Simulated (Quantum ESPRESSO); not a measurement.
# Wannier-interpolated electron–phonon scattering in Pd (Fm-3m), part 3 of 4

How strongly do phonons scatter the electrons of Pd (Fm-3m), and how dense must the meshes be?

Quantum ESPRESSO 7.5; DFT LDA, scalar-relativistic, plane waves, PseudoDojo 0.4.1 norm-conserving pseudopotentials.

So far. Step 3 (Ground state): The Fermi level lies at 20.69 eV and the pressure is -0.025 GPa. Step 4 (Phonons on the coarse mesh): The lowest mode off the zone centre lies at 75.0 cm⁻¹ and the highest of all solved modes at 249 cm⁻¹, so the solved wavevectors are stable. The acoustic modes at the centre lie within 0.96 cm⁻¹ of zero before the sum rule is imposed.

In doubt: a PseudoDojo file used here is known to give poor structures and forces, which bears on pressures, cells, forces and phonons.

**7. Wannier functions and couplings**

Projections Pd s, p, d start 9 Wannier functions; states up to 2.5 eV over the Fermi level are frozen, and the projected functions are kept without the localisation step. Hamiltonian, force constants and couplings go to real space.

The input, epw1.in:

```
--
&inputepw
   prefix = 'x'
   outdir = './tmp'
   dvscf_dir = './save'
   elph = .true.
   etf_mem = 1
   nbndsub = 9
   bands_skipped = 'exclude_bands = 1-4'
   use_ws = .true.
   vme = 'wannier'
   asr_typ = 'crystal'
   nk1 = 8
   nk2 = 8
   nk3 = 8
   nq1 = 4
   nq2 = 4
   nq3 = 4
   amass(1) = 106.42
   epwwrite = .true.
   epwread = .false.
   wannierize = .true.
   num_iter = 0
   dis_win_max = 60.69
   dis_froz_max = 23.192
   proj(1) = 'Pd:s;p;d'
   wdata(1) = 'dis_num_iter = 600'
   wdata(2) = 'guiding_centres = .true.'
   wdata(3) = 'num_print_cycles = 50'
   wdata(4) = 'dis_mix_ratio = 0.7'
   band_plot = .true.
   filkf = 'path.dat'
   filqf = 'path.dat'
   fsthick = 100.0
   efermi_read = .true.
   fermi_energy = 20.6925
/
```

The run is started by

```
$ OMP_NUM_THREADS=1 mpirun -n 8 epw.x -nk 8 -in epw1.in > epw1.out
```

The log of the run:

```text
[the first part of the log is left out]
     Number of WS vectors for phonons       93
     Number of WS vectors for electron-phonon       93
     Maximum number of cores for efficient parallelization       93
     Inside velocity step 1
     Velocity matrix elements calculated
     Writing Hamiltonian, Dynamical matrix and EP vertex in Wann rep to file
     ===================================================================
     Memory usage:  VmHWM =       280Mb
                   VmPeak =       749Mb
     ===================================================================
     Using q-mesh file: path.dat
     WARNING: q-point weigths do not add up to 1 [loadqmesh_serial]
     Size of q point mesh for interpolation:         45
     Using k-mesh file: path.dat
     WARNING: k-point weigths do not add up to 1 [loadkmesh_para]
     Size of k point mesh for interpolation:         45
     Fermi energy coarse grid =  20.761806 eV
     ===================================================================
     Fermi energy is read from the input file: Ef =  20.692500 eV
     ===================================================================
     Skipping    4 occupied bands:
     The Fermi level will be determined with  10.00000 electrons
              ibndmin =     1  ebndmin =    13.070 eV
              ibndmax =     9  ebndmax =    51.376 eV
     Number of ep-matrix elements per pool :         1458 ~=   11.39 Kb (@ 8 bytes/ DP)
     We only need to compute       45 q-points
     ===================================================================
     Memory usage:  VmHWM =       280Mb
                   VmPeak =       749Mb
     ===================================================================
```

Elapsed: 15 min, on 8 MPI ranks of Arm Neoverse N1, shared host; 1.7 h of CPU time.

Numbers from this step:

* r.m.s. error of the interpolated bands from 2 eV under to 1 eV over the Fermi level: 4.9 meV
* largest error in that range: 34.3 meV
* lowest interpolated frequency on the path: 0 cm⁻¹

Electronic bands along the path, in eV, zero at the Fermi level; # counts the bands kept:

| point | #2 | #3 | #4 | #5 | #6 | #7 | #8 | #9 |
| --- | --- | --- | --- | --- | --- | --- | --- | --- |
| K | -4.50 | -2.17 | -1.03 | -0.18 | 7.28 | 8.24 | 11.18 | 16.25 |
| 0.47 of the way | -3.86 | -2.99 | -2.08 | -1.93 | 0.66 | 14.69 | 15.66 | 20.97 |
| Γ | -3.09 | -3.09 | -3.09 | -1.32 | -1.32 | 17.43 | 22.37 | 22.37 |
| halfway | -3.14 | -2.77 | -2.77 | -1.16 | -1.16 | 14.88 | 18.55 | 24.18 |
| L | -3.14 | -3.14 | -0.02 | -0.02 | 0.84 | 7.59 | 16.78 | 21.55 |
| halfway | -3.94 | -2.67 | -2.14 | -0.17 | 4.94 | 7.60 | 16.03 | 16.36 |
| W | -3.68 | -3.68 | -1.44 | 0.32 | 9.10 | 9.10 | 10.64 | 11.98 |
| 0.57 of the way | -5.19 | -1.19 | -0.49 | 0.32 | 5.13 | 10.98 | 12.44 | 12.66 |
| X | -5.54 | -0.03 | 0.32 | 0.32 | 3.25 | 11.16 | 13.40 | 13.40 |

The same for Wannier interpolation:

| point | #2 | #3 | #4 | #5 | #6 | #7 | #8 | #9 |
| --- | --- | --- | --- | --- | --- | --- | --- | --- |
| K | -4.50 | -2.17 | -1.03 | -0.18 | 7.77 | 8.63 | 12.59 | 16.25 |
| Γ | -3.09 | -3.09 | -3.09 | -1.32 | -1.32 | 28.68 | 28.68 | 28.68 |
| L | -3.14 | -3.14 | -0.02 | -0.02 | 0.84 | 7.82 | 22.12 | 22.12 |
| W | -3.68 | -3.68 | -1.44 | 0.32 | 9.68 | 9.68 | 10.64 | 15.43 |
| X | -5.54 | -0.03 | 0.32 | 0.32 | 3.44 | 12.11 | 13.40 | 13.40 |

The first set of electronic bands as a text plot (rows in eV, shown from -7.6 to 8.0 only):

```
    7.7 |                                *************
    7.0 |**                                         *     *
    6.4 |                                                  **
    5.7 |  *                                      **
    5.1 |                                        *           *
    4.4 |   *                                                 *
    3.8 |                                       *              *
    3.1 |    **                                *                *
    2.5 |      *                             **
    1.8 |
    1.2 |       *                           *
    0.5 |        *                       ***          ***********
   -0.1 |**       **                   ***************        ***
   -0.8 |* **       **              ****     **           *****
   -1.4 | ** ****     **************           *    ******   *
   -2.1 |*  **********                *         ****       **
   -2.7 | **     **********   **********     *******      *
   -3.4 |   *****    ***************    *********   ******
   -4.0 | ** ********                            ******  *
   -4.7 |****   **                               ************
   -5.3 |*        **                  **     ****          ******
   -6.0 |           **            ****  *****                  **
   -6.6 |             **        **
   -7.3 |               ********
         K                 Γ               L            W       X
```

Phonon branches along the path, in cm⁻¹:

| point | branch 1 | branch 2 | branch 3 |
| --- | --- | --- | --- |
| K | 152 | 190 | 218 |
| 0.47 of the way | 82 | 127 | 199 |
| Γ | 0 | 0 | 0 |
| halfway | 75 | 75 | 174 |
| L | 121 | 121 | 249 |
| halfway | 132 | 162 | 230 |
| W | 152 | 204 | 204 |
| 0.57 of the way | 164 | 178 | 233 |
| X | 171 | 171 | 242 |

The phonon branches as a text plot (rows in cm⁻¹):

```
    244 |                               ********               **
    233 |                              *        **           **
    223 |*                                        **      ***
    213 | * *****                     *             **   *
    202 | **     *                                    ***
    192 |* *                        **               *   **
    181 |   *     **                                *      ***
    171 |    **                    *              **          ***
    161 |      *    *                            *        ****
    150 |*                        *             *    *****
    140 | **    *    *                         *  ***
    130 |   *    *                           *****
    119 |    **       **        **      *******
    109 |      *  **                   *
     98 |           *          *      *
     88 |       *       *           **
     78 |        *   *             *
     67 |         **  **      *
     57 |           *    *        *
     47 |            *  *       **
     36 |             ** *   * *
     26 |               * *   *
     16 |                **  *
      5 |                 ***
         K                 Γ               L            W       X
```

Near the Fermi level the interpolated bands miss those of pw.x by 5 meV r.m.s. and 34 meV at most, each level matched to the nearest interpolated one; the r.m.s. value is under the 60 meV set for going on.

**8. Coupling and Tc: fine k 20×20×20, q 10×10×10, width 0.15 eV, window 0.61 eV**

The couplings are interpolated to a fine mesh near the Fermi level; their sum gives α²F and λ, and the linearised gap equation gives Tc.

The input, a2f-1.in:

```
--
&inputepw
   prefix = 'x'
   outdir = './tmp'
   dvscf_dir = './save'
   elph = .true.
   etf_mem = 1
   nbndsub = 9
   bands_skipped = 'exclude_bands = 1-4'
   use_ws = .true.
   vme = 'wannier'
   asr_typ = 'crystal'
   nk1 = 8
   nk2 = 8
   nk3 = 8
   nq1 = 4
   nq2 = 4
   nq3 = 4
   amass(1) = 106.42
   epwwrite = .false.
   epwread = .true.
   wannierize = .false.
   nkf1 = 20
   nkf2 = 20
   nkf3 = 20
   nqf1 = 10
   nqf2 = 10
   nqf3 = 10
   mp_mesh_k = .true.
   ephwrite = .true.
   eliashberg = .true.
   liso = .true.
   limag = .true.
   tc_linear = .true.
   tc_linear_solver = 'lapack'
   fsthick = 0.61
   degaussw = 0.15
   degaussq = 0.5
   nqstep = 500
   muc = 0.13
   wscut = 0.3
   nsiter = 500
   nstemp = 7
   temps = 0.5 1.0 2.0 4.0 8.0 16.0 32.0
/
```

The run is started by

```
$ OMP_NUM_THREADS=1 mpirun -n 8 epw.x -nk 8 -in a2f-1.in > a2f-1.out
```

The log of the run:

```text
[the first part of the log is left out]
            Electron smearing (eV) =    0.150000000000000D+00
                 Fermi window (eV) =    0.610000000000000D+00
     Finish writing .ephmat files
     ===================================================================
     Memory usage:  VmHWM =        47Mb
                   VmPeak =       523Mb
     ===================================================================
     Finish writing dos file x.dos
     Finish writing phdos files x.phdos and x.phdos_proj
     ===================================================================
     Solve isotropic Eliashberg equations
     ===================================================================
     Finish reading freq file
                  Fermi level (eV) =     2.0676901312E+01
     DOS(states/spin/eV/Unit Cell) =     1.2721876159E+00
            Electron smearing (eV) =     1.5000000000E-01
                 Fermi window (eV) =     6.1000000000E-01
     Nr irreducible k-points within the Fermi shell =       184 out of       256
           3 bands within the Fermi window
     Finish reading egnv file
     Max nr of q-points =       807
     Finish reading ikmap files
     Start reading .ephmat files
     Finish reading .ephmat files
     a2f file is not found to estimate initial gap: calculating a2f files
     Finish reading a2f file
     Electron-phonon coupling strength =    0.4095417
     Estimated Tc using McMillan expression =   0.3671 K for muc =   0.1300
     Estimated Tc using Allen-Dynes modified McMillan expression =   0.3723 K
     Estimated Tc using SISSO machine learning model =   0.3914 K
     Estimated w_log =  14.5106 meV
     Estimated BCS superconducting gap using McMillan Tc =   0.0557 meV
     WARNING WARNING WARNING
     The code may crash since tempsmin =    0.500 K is larger than McMillan Tc =     0.367 K
     Start: Solving (isotropic) linearized Eliashberg equation with solver = lapack
     For the first Temp.    0.50  K
       Total number of frequency points nsiw(     1) =   1108
       Cutoff frequency wscut =     0.3001
     Superconducting transition temp. Tc is the one which has Max. eigenvalue close to 1
      -----------------------------------------------------------------
             Temp.       Max.         nsiw     wscut    Nr. of iters
             (K)       eigenvalue    (itemp)   (eV)      to Converge
      -----------------------------------------------------------------
             0.50      1.1354886     1108      0.3001        1
             1.00      0.9476721      554      0.3002        1
             2.00      0.7619491      277      0.3005        1
             4.00      0.5795396      139      0.3021        1
             8.00      0.4016727       69      0.3010        1
            16.00      0.2357916       35      0.3075        1
            32.00      0.0984454       17      0.3032        1
      -----------------------------------------------------------------
     Finish: Solving (isotropic) linearized Eliashberg equation
```

Wall time 8.2 min (8 MPI ranks); 58 min of CPU time.

This step gave:

```
coupling constant λ                  : 0.4095
log mean phonon energy ħω_log        : 14.51 meV
density of states at the Fermi level : 1.272 states/eV a spin and cell
Fermi level on the fine mesh         : 20.68 eV
```

The a2F has structure finer than the step of the table below, so its rows give means over 1 meV, whole bins alone (the curve runs from 0.068 to 33.7 meV). Peaks (meV: height): 7.7: 0.109, 11.7: 0.183, 15.8: 0.395, 18.0: 0.296, 22.6: 0.188, 26.9: 0.174.

A2F against phonon energy; means over each step:

| phonon energy (meV) | a2F |
| --- | --- |
| 1 | 0 |
| 2 | 1.3e-4 |
| 3 | 0.00929 |
| 4 | 0.0189 |
| 5 | 0.0129 |
| 6 | 0.00652 |
| 7 | 0.0544 |
| 8 | 0.0704 |
| 9 | 0.0590 |
| 10 | 0.0746 |
| 11 | 0.0873 |
| 12 | 0.141 |
| 13 | 0.112 |
| 14 | 0.177 |
| 15 | 0.211 |
| 16 | 0.336 |
| 17 | 0.217 |
| 18 | 0.274 |
| 19 | 0.223 |
| 20 | 0.156 |
| 21 | 0.143 |
| 22 | 0.151 |
| 23 | 0.118 |
| 24 | 0.0488 |
| 25 | 0.0757 |
| 26 | 0.0835 |
| 27 | 0.160 |
| 28 | 0.139 |
| 29 | 0.0647 |
| 30 | 0.0217 |
| 31 | 0.00258 |
| 32 | 3.4e-5 |

Tc lies where the eigenvalue is 1; mu* = 0.13. Eigenvalue against temperature:

| T (K) | largest eigenvalue of the linearised gap equation |
| --- | --- |
| 0.5 | 1.135 |
| 1 | 0.9477 |
| 2 | 0.7619 |
| 4 | 0.5795 |
| 8 | 0.4017 |
| 16 | 0.2358 |
| 32 | 0.09845 |

λ = 0.410 and ħω_log = 14.5 meV. The eigenvalue passes 1 near 0.82 K.

**9. Resistivity: fine k 24×24×24, q 12×12×12, adaptive width, window 0.32 eV**

The Boltzmann equation is solved by iteration on a fine mesh; only states within the window around the Fermi level enter.

The input, bte-1.in:

```
--
&inputepw
   prefix = 'x'
   outdir = './tmp'
   dvscf_dir = './save'
   elph = .true.
   etf_mem = 1
   nbndsub = 9
   bands_skipped = 'exclude_bands = 1-4'
   use_ws = .true.
   vme = 'wannier'
   asr_typ = 'crystal'
   nk1 = 8
   nk2 = 8
   nk3 = 8
   nq1 = 4
   nq2 = 4
   nq3 = 4
   amass(1) = 106.42
   epwwrite = .false.
   epwread = .true.
   wannierize = .false.
   nkf1 = 24
   nkf2 = 24
   nkf3 = 24
   nqf1 = 12
   nqf2 = 12
   nqf3 = 12
   mp_mesh_k = .true.
   scattering = .true.
   iterative_bte = .true.
   epmatkqread = .false.
   assume_metal = .true.
   int_mob = .false.
   carrier = .false.
   ngaussw = -99
   mob_maxiter = 200
   broyden_beta = 0.7
   fsthick = 0.32
   degaussw = 0.0
   nstemp = 6
   temps = 150 200 273 300 400 500
   restart = .false.
   selecqread = .false.
/
```

The run is started by

```
$ OMP_NUM_THREADS=1 mpirun -n 8 epw.x -nk 8 -in bte-1.in > bte-1.out
```

The log of the run:

```text
[the first part of the log is left out]
     =============================================================================================
     Start solving iterative Boltzmann Transport Equation
     =============================================================================================
     Iteration number:         1
     =============================================================================================
       Temp     Fermi        DOS        Population SR                 Conductivity
        [K]      [eV]    [states/Ry] [carriers per cell]               [Ohm.cm]^-1
     =============================================================================================
      150.000  20.6834   0.20470E+01   0.88818E-15    0.138246E+06   -0.107787E-12   -0.254941E-13
                                       0.85001E-14   -0.254997E-12    0.138246E+06    0.798615E-12
                                       0.30897E-14    0.228287E-12    0.152037E-11    0.138246E+06
      200.000  20.6858   0.13676E+02   0.17764E-14    0.116156E+06    0.197120E-13    0.174677E-12
                                      -0.13843E-14   -0.872359E-13    0.116156E+06   -0.164317E-11
                                       0.30960E-14    0.175125E-12   -0.486908E-12    0.116156E+06
      273.000  20.6890   0.22293E+02   0.00000E+00    0.909547E+05   -0.941561E-13    0.148141E-12
                                       0.22031E-14    0.117014E-12    0.909547E+05   -0.104303E-11
                                       0.10206E-13    0.171226E-12   -0.110952E-11    0.909547E+05
      300.000  20.6901   0.15460E+02  -0.88818E-15    0.837923E+05    0.977210E-13   -0.154331E-12
                                      -0.43958E-14   -0.221445E-12    0.837923E+05    0.994240E-13
                                      -0.45060E-15   -0.123909E-12   -0.980345E-12    0.837923E+05
      400.000  20.6938   0.13012E+02   0.00000E+00    0.659135E+05   -0.692016E-14    0.225008E-12
                                      -0.98359E-15   -0.155179E-13    0.659135E+05    0.599897E-13
                                      -0.32236E-14    0.132748E-12   -0.156167E-13    0.659135E+05
      500.000  20.6973   0.87290E+00   0.00000E+00    0.570161E+05    0.503284E-13    0.855570E-13
                                       0.19125E-14   -0.704598E-13    0.570161E+05    0.227326E-12
                                      -0.11364E-15   -0.218047E-13    0.130753E-12    0.570161E+05
                                                      0.138246E+06    Max error
     [...]
     Iteration number:        23
     =============================================================================================
       Temp     Fermi        DOS        Population SR                 Conductivity
        [K]      [eV]    [states/Ry] [carriers per cell]               [Ohm.cm]^-1
     =============================================================================================
      150.000  20.6834   0.20470E+01   0.88818E-15    0.140375E+06    0.675239E-13   -0.200519E-12
                                      -0.66128E-14   -0.254997E-12    0.140375E+06    0.899274E-12
                                      -0.40160E-14   -0.254999E-12    0.711338E-12    0.140375E+06
      200.000  20.6858   0.13676E+02   0.00000E+00    0.117801E+06   -0.100657E-12   -0.107250E-12
                                       0.76016E-14    0.254997E-12    0.117801E+06    0.691226E-12
                                      -0.45690E-15    0.945129E-13    0.287731E-12    0.117801E+06
      273.000  20.6890   0.22293E+02   0.00000E+00    0.921655E+05    0.204669E-12   -0.498703E-13
                                      -0.28935E-14   -0.110722E-12    0.921655E+05    0.939494E-12
                                       0.15466E-14   -0.259459E-13    0.483374E-12    0.921655E+05
      300.000  20.6901   0.15460E+02   0.00000E+00    0.848882E+05   -0.101076E-12    0.154725E-12
                                       0.24286E-15   -0.218090E-12    0.848882E+05   -0.309074E-12
                                      -0.31152E-14    0.807155E-13    0.643794E-12    0.848882E+05
      400.000  20.6938   0.13012E+02   0.00000E+00    0.667551E+05    0.110303E-12   -0.799722E-14
                                       0.15387E-14   -0.299873E-13    0.667551E+05   -0.524100E-13
                                      -0.41118E-14   -0.167571E-12   -0.190508E-12    0.667551E+05
      500.000  20.6973   0.87290E+00   0.00000E+00    0.577098E+05    0.102754E-13    0.124544E-12
                                      -0.10122E-14    0.536836E-13    0.577098E+05   -0.513670E-13
                                       0.14406E-14    0.320712E-13    0.218131E-13    0.577098E+05
                                                      0.674620E-06    Max error
```

It took 12 min on 8 MPI ranks.

This step gave:

* iterations: 23
* resistivity at 300 K: 11.78 μΩ cm

Resistivity, by row:

| T (K) | rho_xx (μΩ cm) | rho_yy | rho_zz | relaxation-time approximation, mean of the axes (μΩ cm) |
| --- | --- | --- | --- | --- |
| 150 | 7.124 | 7.124 | 7.124 | 6.913 |
| 200 | 8.489 | 8.489 | 8.489 | 8.333 |
| 273 | 10.85 | 10.85 | 10.85 | 10.75 |
| 300 | 11.78 | 11.78 | 11.78 | 11.7 |
| 400 | 14.98 | 14.98 | 14.98 | 14.94 |
| 500 | 17.33 | 17.33 | 17.33 | 17.35 |

ρ(300 K) = 11.8 μΩ cm; the relaxation-time start gave 11.7. One mesh does not show convergence. The largest adaptive width printed is 0.76 eV, against a window of 0.32 eV outside which no state is counted.

(Part 3 of 4 ends here.)

[The logs of pw.x and epw.x are selected lines.]

[Logs are printed without paths, hosts, clocks, repeated set-up lines and the standing remarks that a program may print on its own settings, such as how far it seeks lower states.]

[Hosts, paths, dates, database ids (printed as entryN), source tags and the programs' standing remarks are cut or masked in the printed files.]
